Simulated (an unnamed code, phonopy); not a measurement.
# CeO2: zero-point energy against volume, fitted and tested on a withheld row

System: CeO2, 1 Ce and 2 O in the cell, space group Fm-3m. From the study “CeO2 (Fm-3m): a volume series of phonon spectra”.

Method: DFT PBE, scalar-relativistic, plane waves, PAW (unnamed code). Settings shared by all rows: cutoff 420 eV.

Computed values, one withheld:

```
volume (Å³/atom)  zero-point energy (meV/atom)
          13.188                        55.910
          13.392                        54.302
          13.596                        52.709
            13.8                        51.134
          14.004                        49.568
          14.276                             ?
```

**Question.** Fit the rows given and predict the zero-point energy at volume = 14.276 Å³/atom.

**Law.** The zero-point energy is half the sum of ħω, so with a mean Grüneisen parameter its logarithm is a straight line in u = ln(V/13.8). In symbols, ln E_zp = c0 + c1 u, with zero-point energy in meV/atom.

**Fit.** Least squares on 5 rows: the means are -0.0151182 for u and 3.96416 for ln E_zp; the sums about the means are Sxx = 0.00225261 and Sxy = -0.00451692. So c1 = Sxy/Sxx = -2.0052 and c0 = 3.96416 − c1 × (-0.0151182) = 3.93385.

```csv
volume (Å³/atom),u,ln E_zp,computed,fit,computed − fit
13.188,-0.045361,4.0237,55.910,55.9696,-0.0596
13.392,-0.030011,3.9946,54.302,54.2731,0.0289
13.596,-0.014893,3.9648,52.709,52.6525,0.0565
13.8,0,3.9344,51.134,51.1033,0.0307
14.004,0.014674,3.9033,49.568,49.6216,-0.0536
```

The slope gives a mean γ = −c1 = 2.01, weighted by frequency.

**Prediction.** At volume = 14.276 Å³/atom, u = 0.033911, the fit gives ln E_zp = 3.8659, so the law predicts 47.7439 meV/atom. The computed value is 47.493 meV/atom, 0.2509 below the prediction (0.5 % of it). The row lies beyond the fitted rows, so this is an extrapolation.

So the prediction fails: the law follows the fitted rows but not this one.

Measured cost of this study's runs, whether or not they are used above (unnamed code, PBE, CeO2, 3 atoms, cutoff 420 eV), all on 4 threads of Arm Neoverse V2, shared host:

| run | k-mesh | q-mesh | runs | wall time |
| --- | --- | --- | --- | --- |
| SCF | 6×6×6 | – | 1 | 3.4 s |
| cell relaxation | 10×10×10 | – | 1 | 4.5 s |
| cell relaxation | 12×12×12 | – | 1 | 3.1 s |
| DFPT phonons | 12×12×12 | 4×4×4 | 6 | 5.5 to 6.6 min each |
| SCF | 12×12×12 | – | 5 | 0.76 to 1.1 s each |

[Logs are printed without paths, hosts, clocks, repeated set-up lines and the standing remarks that a program may print on its own settings, such as how far it seeks lower states.]

[Hosts, paths, dates, database ids (printed as entryN), source tags and the programs' standing remarks are cut or masked in the printed files.]

[A step with changed settings may run another functional than the one named; its input shows which.]
